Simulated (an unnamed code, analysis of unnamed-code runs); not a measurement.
# Migration in Mg2P2O7 (C2/m): V_O hop (2.4 Å), charge 0

Aim: the barrier of one jump in Mg2P2O7 (C2/m) at charge 0: V_O hop (2.4 Å). The model is a cell of 88 host atoms with 1 O taken out; O is the atom that moves.

Main program and level: unnamed code; plane-wave PAW DFT, PBEsol; nudged elastic band between two relaxed defect structures.

## 1. Set-up

The cell holds 87 atoms: 16 Mg, 16 P and 55 O. Its edges and angles: a = 10.531 Å, b = 10.531 Å, c = 9.025 Å, α = 98.2°, β = 98.2°, γ = 104.3°. It derives from Mg2P2O7 (space group C2/m). Nearest the centre at fractional (0.596, 0.596, 0.553): P70 at 0.97 Å, O87 at 1.22 Å, O72 at 2.22 Å, O73 at 2.22 Å, P14 at 2.65 Å, Mg78 at 2.82 Å, Mg79 at 2.82 Å, O83 at 3.00 Å.

The cell's shortest repeat is 9.0 Å.

## 2. Relaxation of the start point, charge 0

The ends come first: from an unrelaxed start the top is counted from too high an energy, and the barrier comes out too low. Small random displacements break the symmetry of the ideal sites, so that the defect can distort if it gains by it.

The input, q0.start/input.yaml:

```yaml
crystal:
  lattice:
    - [6.46385599, -8.3141615, 0.00417408]
    - [6.46385599, 8.3141615, 0.00417408]
    - [-2.10661463, 0.0, 8.77548589]
  atoms:
    - { symbol: Mg, position: [0.34413376, 0.15586624, 0.25] }
    - { symbol: Mg, position: [0.15586624, 0.34413376, 0.25] }
    - { symbol: P, position: [0.38944968, 0.38944968, 0.04690685] }
    - { symbol: P, position: [0.11055032, 0.11055032, 0.45309315] }
    - { symbol: O, position: [0.46271106, 0.3097696, 0.14011536] }
    - { symbol: O, position: [0.1902304, 0.03728894, 0.35988464] }
    - { symbol: O, position: [0.03728894, 0.1902304, 0.35988464] }
    - { symbol: O, position: [0.3097696, 0.46271106, 0.14011536] }
    - { symbol: O, position: [0.0, 0.0, 0.0] }
    - { symbol: O, position: [0.30885577, 0.30885577, 0.39301483] }
    - { symbol: O, position: [0.19114423, 0.19114423, 0.10698517] }
    - { symbol: Mg, position: [0.34413376, 0.15586624, 0.75] }
    - { symbol: Mg, position: [0.15586624, 0.34413376, 0.75] }
    - { symbol: P, position: [0.38944968, 0.38944968, 0.54690685] }
    - { symbol: P, position: [0.11055032, 0.11055032, 0.95309315] }
    - { symbol: O, position: [0.46271106, 0.3097696, 0.64011536] }
    - { symbol: O, position: [0.1902304, 0.03728894, 0.85988464] }
    - { symbol: O, position: [0.03728894, 0.1902304, 0.85988464] }
    - { symbol: O, position: [0.3097696, 0.46271106, 0.64011536] }
    - { symbol: O, position: [0.0, 0.0, 0.5] }
    - { symbol: O, position: [0.30885577, 0.30885577, 0.89301483] }
    - { symbol: O, position: [0.19114423, 0.19114423, 0.60698517] }
    - { symbol: Mg, position: [0.34413376, 0.65586624, 0.25] }
    - { symbol: Mg, position: [0.15586624, 0.84413376, 0.25] }
    - { symbol: P, position: [0.38944968, 0.88944968, 0.04690685] }
    - { symbol: P, position: [0.11055032, 0.61055032, 0.45309315] }
    - { symbol: O, position: [0.46271106, 0.8097696, 0.14011536] }
    - { symbol: O, position: [0.1902304, 0.53728894, 0.35988464] }
    - { symbol: O, position: [0.03728894, 0.6902304, 0.35988464] }
    - { symbol: O, position: [0.3097696, 0.96271106, 0.14011536] }
    - { symbol: O, position: [0.0, 0.5, 0.0] }
    - { symbol: O, position: [0.30885577, 0.80885577, 0.39301483] }
    - { symbol: O, position: [0.19114423, 0.69114423, 0.10698517] }
    - { symbol: Mg, position: [0.34413376, 0.65586624, 0.75] }
    - { symbol: Mg, position: [0.15586624, 0.84413376, 0.75] }
    - { symbol: P, position: [0.38944968, 0.88944968, 0.54690685] }
    - { symbol: P, position: [0.11055032, 0.61055032, 0.95309315] }
    - { symbol: O, position: [0.46271106, 0.8097696, 0.64011536] }
    - { symbol: O, position: [0.1902304, 0.53728894, 0.85988464] }
    - { symbol: O, position: [0.03728894, 0.6902304, 0.85988464] }
    - { symbol: O, position: [0.3097696, 0.96271106, 0.64011536] }
    - { symbol: O, position: [0.0, 0.5, 0.5] }
    - { symbol: O, position: [0.30885577, 0.80885577, 0.89301483] }
    - { symbol: O, position: [0.19114423, 0.69114423, 0.60698517] }
    - { symbol: Mg, position: [0.84413376, 0.15586624, 0.25] }
    - { symbol: Mg, position: [0.65586624, 0.34413376, 0.25] }
    - { symbol: P, position: [0.88944968, 0.38944968, 0.04690685] }
    - { symbol: P, position: [0.61055032, 0.11055032, 0.45309315] }
    - { symbol: O, position: [0.96271106, 0.3097696, 0.14011536] }
    - { symbol: O, position: [0.6902304, 0.03728894, 0.35988464] }
    - { symbol: O, position: [0.53728894, 0.1902304, 0.35988464] }
    - { symbol: O, position: [0.8097696, 0.46271106, 0.14011536] }
    - { symbol: O, position: [0.5, 0.0, 0.0] }
    - { symbol: O, position: [0.80885577, 0.30885577, 0.39301483] }
    - { symbol: O, position: [0.69114423, 0.19114423, 0.10698517] }
    - { symbol: Mg, position: [0.84413376, 0.15586624, 0.75] }
    - { symbol: Mg, position: [0.65586624, 0.34413376, 0.75] }
    - { symbol: P, position: [0.88944968, 0.38944968, 0.54690685] }
    - { symbol: P, position: [0.61055032, 0.11055032, 0.95309315] }
    - { symbol: O, position: [0.96271106, 0.3097696, 0.64011536] }
    - { symbol: O, position: [0.6902304, 0.03728894, 0.85988464] }
    - { symbol: O, position: [0.53728894, 0.1902304, 0.85988464] }
    - { symbol: O, position: [0.8097696, 0.46271106, 0.64011536] }
    - { symbol: O, position: [0.5, 0.0, 0.5] }
    - { symbol: O, position: [0.80885577, 0.30885577, 0.89301483] }
    - { symbol: O, position: [0.69114423, 0.19114423, 0.60698517] }
    - { symbol: Mg, position: [0.84413376, 0.65586624, 0.25] }
    - { symbol: Mg, position: [0.65586624, 0.84413376, 0.25] }
    - { symbol: P, position: [0.88944968, 0.88944968, 0.04690685] }
    - { symbol: P, position: [0.61055032, 0.61055032, 0.45309315] }
    - { symbol: O, position: [0.96271106, 0.8097696, 0.14011536] }
    - { symbol: O, position: [0.6902304, 0.53728894, 0.35988464] }
    - { symbol: O, position: [0.53728894, 0.6902304, 0.35988464] }
    - { symbol: O, position: [0.8097696, 0.96271106, 0.14011536] }
    - { symbol: O, position: [0.5, 0.5, 0.0] }
    - { symbol: O, position: [0.80885577, 0.80885577, 0.39301483] }
    - { symbol: O, position: [0.69114423, 0.69114423, 0.10698517] }
    - { symbol: Mg, position: [0.84413376, 0.65586624, 0.75] }
    - { symbol: Mg, position: [0.65586624, 0.84413376, 0.75] }
    - { symbol: P, position: [0.88944968, 0.88944968, 0.54690685] }
    - { symbol: P, position: [0.61055032, 0.61055032, 0.95309315] }
    - { symbol: O, position: [0.96271106, 0.8097696, 0.64011536] }
    - { symbol: O, position: [0.6902304, 0.53728894, 0.85988464] }
    - { symbol: O, position: [0.53728894, 0.6902304, 0.85988464] }
    - { symbol: O, position: [0.8097696, 0.96271106, 0.64011536] }
    - { symbol: O, position: [0.80885577, 0.80885577, 0.89301483] }
    - { symbol: O, position: [0.69114423, 0.69114423, 0.60698517] }
basis:
  ecutwfc: 420
  xc_grid: 2
hamiltonian:
  xc: pbesol
kpoints:
  mp_grid: { grid: [1, 1, 1], shift: [0.25, 0.25, 0.25] }
scf:
  occupations: { method: fixed }
  max_iter: 150
output:
  forces: true
relax:
  f_tol: 0.02
  max_steps: 70
  random_displacement: { amplitude: 0.03, seed: 4457 }
```

On the command line:

```
> dft run input.yaml --threads 32 --pin off --max-ram 84787MiB --backend cuda --events-out ev --progress --plain --runs-dir out --max-vram 78GiB
```

The log of the run:

```text
[... repeated set-up lines and file paths are left out, and long positions are rounded to six places ...]
[...]
Engine: dft, aarch64-unknown-linux-gnu
[...]
Pseudopotential: Mg, paw, valence charge 10, recommended cutoff 420 eV (normal), Mg.paw
Pseudopotential: P, paw, valence charge 5, recommended cutoff 420 eV (normal), P.paw
Pseudopotential: O, paw, valence charge 6, recommended cutoff 420 eV (normal), O.paw
Functional definition: PBEsol
[...]
Crystal: 87 atoms, lattice volume = 943.363 Å³
Basis set: ecut = 420 eV, 18437 PW (Γ), exchange–correlation on 144×144×128 points (8 copies of the dense FFT grid, shifted against one another)
Bands: 372, of which v1, the nominal top of the filled ones, is band 285 counted from 1 (284 counted from 0)
[...]
SCF iter   7: F=-73362.490452 eV  HF=-73362.490454 eV  |F-HF|=2.27e-6  |Δ(HF+E_count)|=   8.12e-6  Δρ=2.35e-5  dr2=4.19e-6  ethr=1.75e-9  ⟨swp⟩=5.0  Hψ=1167  notcnv=0
SCF 1 converged in 7 iterations: F = -73362.490452 eV  dr2 = 4.19e-6
[...]
relax step   1: F+E_penalty+E_count = -73362.49045166 eV  Δ(F+E_penalty+E_count) = +0.000e0 eV  max|allowed force component| = 2.783e0 eV/Å  Δτ_max = 0.0000 Å  (7 SCF iters, dr2 threshold 1.00e-5 eV,  [...]
[... the SCF cycles and remarks between the steps are left out from here to the last step ...]
relax step   9: F+E_penalty+E_count = -73364.91520580 eV  Δ(F+E_penalty+E_count) = -3.369e-3 eV  max|allowed force component| = 1.208e-2 eV/Å  Δτ_max = 0.0531 Å  (8 SCF iters, accepted)
relax step  11: F+E_penalty+E_count = -73364.91880847 eV  Δ(F+E_penalty+E_count) = -3.603e-3 eV  max|allowed force component| = 5.722e-2 eV/Å  Δτ_max = 0.0858 Å  (9 SCF iters, accepted)
[...]
relax step  21: F+E_penalty+E_count = -73364.92582060 eV  Δ(F+E_penalty+E_count) = -2.028e-4 eV  max|allowed force component| = 1.312e-2 eV/Å  Δτ_max = 0.0326 Å  (8 SCF iters, accepted)
[...]
```

Run time: 13 s. Hardware: 1 × NVIDIA GB200 with 32 threads of Arm Neoverse V2, shared host; peak memory 1.4 GiB.

Step by step:

| step | energy less that of the first step (eV) | largest force component (eV/Å) |
| --- | --- | --- |
| 1 | 0.0000 | 2.7827 |
| 5 | -2.3196 | 1.4571 |
| 9 | -2.4248 | 0.0121 |
| 13 | -2.4300 | 0.0356 |
| 17 | -2.4348 | 0.0155 |
| 21 | -2.4354 | 0.0131 |

Relaxation step 5 was tried and not accepted.

The atoms that moved most (Å, from the sites as typed, ahead of the random displacement, the mean shift of all atoms taken out):

| atom | dx | dy | dz | length |
| --- | --- | --- | --- | --- |
| P70 | -0.508 | 0.000 | 0.128 | 0.523 |
| O73 | -0.498 | -0.009 | 0.124 | 0.513 |
| O64 | 0.021 | -0.504 | -0.093 | 0.512 |
| O72 | -0.487 | 0.009 | 0.125 | 0.503 |
| O42 | 0.018 | 0.478 | -0.064 | 0.482 |
| O53 | 0.022 | 0.359 | -0.083 | 0.369 |
| O87 | -0.349 | 0.002 | 0.057 | 0.354 |
| O41 | 0.321 | -0.049 | -0.094 | 0.338 |

Neighbours of O87 at the end:

| atom | distance (Å) |
| --- | --- |
| P70 | 1.551 |
| Mg78 | 2.075 |
| Mg79 | 2.077 |
| O72 | 2.528 |
| O73 | 2.531 |
| O86 | 2.717 |
| O84 | 2.882 |
| O83 | 2.885 |
| O38 | 2.943 |

Among the atoms that came to bonding distance: P14–P70 2.30 Å (from 3.16).

Numbers from this step:

```yaml
free_energy: -73364.9258 eV
r_m_s_move_of_the_farther_half_of_the_atoms: 0.1405 Å
largest_move_from_the_ideal_geometry_of_this_structure_a_common_shift_of_the_far_atoms_taken_out: 0.5512 Å
```

The relaxation gained 2.435 eV and ended with a largest force component of 0.013 eV/Å.

## 3. Relaxation of the end point, charge 0

The end point is relaxed in the same cell and settings, so that the two energies compare. Atoms more than 3.2 Å from the middle of the hop start where the first relaxation left them, the nearer ones on or close to their ideal places, with small random displacements.

The input, q0.end/input.yaml:

```yaml
crystal:
  lattice:
    - [6.46385599, -8.3141615, 0.00417408]
    - [6.46385599, 8.3141615, 0.00417408]
    - [-2.10661463, 0.0, 8.77548589]
  atoms:
    - { symbol: Mg, position: [0.33799281, 0.15208348, 0.25481009] }
    - { symbol: Mg, position: [0.15199768, 0.33764621, 0.25472107] }
[... 11 atom lines left out ...]
    - { symbol: P, position: [0.38944968, 0.38944968, 0.54690685] }
[... 4 atom lines left out ...]
    - { symbol: O, position: [0.32464831, 0.47715412, 0.63371598] }
[... 18 atom lines left out ...]
    - { symbol: O, position: [0.46271106, 0.8097696, 0.64011536] }
[... 24 atom lines left out ...]
    - { symbol: O, position: [0.8097696, 0.46271106, 0.64011536] }
[... 6 atom lines left out ...]
    - { symbol: P, position: [0.61055032, 0.61055032, 0.45309315] }
[... 1 atom line left out ...]
    - { symbol: O, position: [0.6902304, 0.53728894, 0.35988464] }
    - { symbol: O, position: [0.53728894, 0.6902304, 0.35988464] }
[... 4 atom lines left out ...]
    - { symbol: Mg, position: [0.84413376, 0.65586624, 0.75] }
    - { symbol: Mg, position: [0.65586624, 0.84413376, 0.75] }
[... 3 atom lines left out ...]
    - { symbol: O, position: [0.6902304, 0.53728894, 0.85988464] }
    - { symbol: O, position: [0.53728894, 0.6902304, 0.85988464] }
[... 2 atom lines left out ...]
    - { symbol: O, position: [0.5, 0.5, 0.5] }
basis:
  ecutwfc: 420
  xc_grid: 2
hamiltonian:
  xc: pbesol
kpoints:
  mp_grid: { grid: [1, 1, 1], shift: [0.25, 0.25, 0.25] }
scf:
  occupations: { method: fixed }
  max_iter: 150
output:
  forces: true
relax:
  f_tol: 0.02
  max_steps: 70
  random_displacement: { amplitude: 0.01, seed: 4457 }
```

The log of the run:

```text
[...]
Crystal: 87 atoms, lattice volume = 943.363 Å³
Basis set: ecut = 420 eV, 18437 PW (Γ), exchange–correlation on 144×144×128 points (8 copies of the dense FFT grid, shifted against one another)
Bands: 372, of which v1, the nominal top of the filled ones, is band 285 counted from 1 (284 counted from 0)
[...]
k-points: 1
[...]
SCF 1 converged in 7 iterations: F = -73361.408681 eV  dr2 = 7.67e-6
[...]
relax step   1: F+E_penalty+E_count = -73361.40868072 eV  Δ(F+E_penalty+E_count) = +0.000e0 eV  max|allowed force component| = 4.212e0 eV/Å  Δτ_max = 0.0000 Å  (7 SCF iters, dr2 threshold 1.00e-5 eV,  [...]
[...]
relax step   9: F+E_penalty+E_count = -73364.05068640 eV  Δ(F+E_penalty+E_count) = -2.387e-3 eV  max|allowed force component| = 1.463e-2 eV/Å  Δτ_max = 0.0926 Å  (8 SCF iters, accepted)
[...]
relax step  15: F+E_penalty+E_count = -73364.05426610 eV  Δ(F+E_penalty+E_count) = -1.570e-3 eV  max|allowed force component| = 2.987e-2 eV/Å  Δτ_max = 0.0554 Å  (7 SCF iters, accepted)
[...]
SCF 17 converged in 3 iterations: F = -73364.054549 eV  dr2 = 8.24e-9
[...]
```

It took 11 s on 1 × NVIDIA GB200 with 32 threads; peak memory 1.3 GiB; 47 s of CPU time.

Step by step:

| step | energy less that of the first step (eV) | largest force component (eV/Å) |
| --- | --- | --- |
| 1 | 0.0000 | 4.2122 |
| 5 | -2.5591 | 0.5447 |
| 9 | -2.6420 | 0.0146 |
| 13 | -2.6426 | 0.0860 |
| 17 | -2.6459 | 0.0188 |

Relaxation step 13 was tried and not accepted.

The atoms that moved most (Å, from the sites as typed, ahead of the random displacement):

| atom | dx | dy | dz | length |
| --- | --- | --- | --- | --- |
| O42 | 0.018 | -0.586 | 0.096 | 0.594 |
| O64 | 0.006 | 0.378 | 0.024 | 0.378 |
| O31 | 0.007 | 0.327 | 0.002 | 0.327 |
| O9 | 0.028 | -0.234 | 0.218 | 0.321 |
| O75 | 0.038 | -0.040 | -0.313 | 0.318 |
| O60 | -0.290 | -0.057 | 0.088 | 0.308 |
| Mg23 | 0.279 | -0.047 | -0.055 | 0.288 |
| Mg46 | 0.272 | 0.050 | -0.057 | 0.282 |

Neighbours of O87 at the end:

| atom | distance (Å) |
| --- | --- |
| P14 | 1.566 |
| P70 | 1.665 |
| O10 | 2.488 |
| O19 | 2.498 |
| O16 | 2.501 |
| O73 | 2.515 |
| O72 | 2.518 |
| O84 | 3.352 |
| O83 | 3.366 |
| O38 | 3.381 |
| Mg34 | 3.384 |
| Mg57 | 3.394 |

Numbers from this step:

| Property | Result |
| --- | --- |
| free energy | -73364.0545 eV |
| r.m.s. move of the farther half of the atoms | 0.08722 Å |
| largest move from the ideal geometry of this structure, a common shift of the far atoms taken out | 0.2741 Å |

The relaxation gained 2.646 eV and ended with a largest force component of 0.019 eV/Å. The end lies 0.871 eV above the start.

[end of part 1 of 2]

[Logs are printed without paths, hosts, clocks, repeated set-up lines and the standing remarks that a program may print on its own settings, such as how far it seeks lower states.]

[Hosts, paths, dates, database ids (printed as entryN), source tags and the programs' standing remarks are cut or masked in the printed files.]
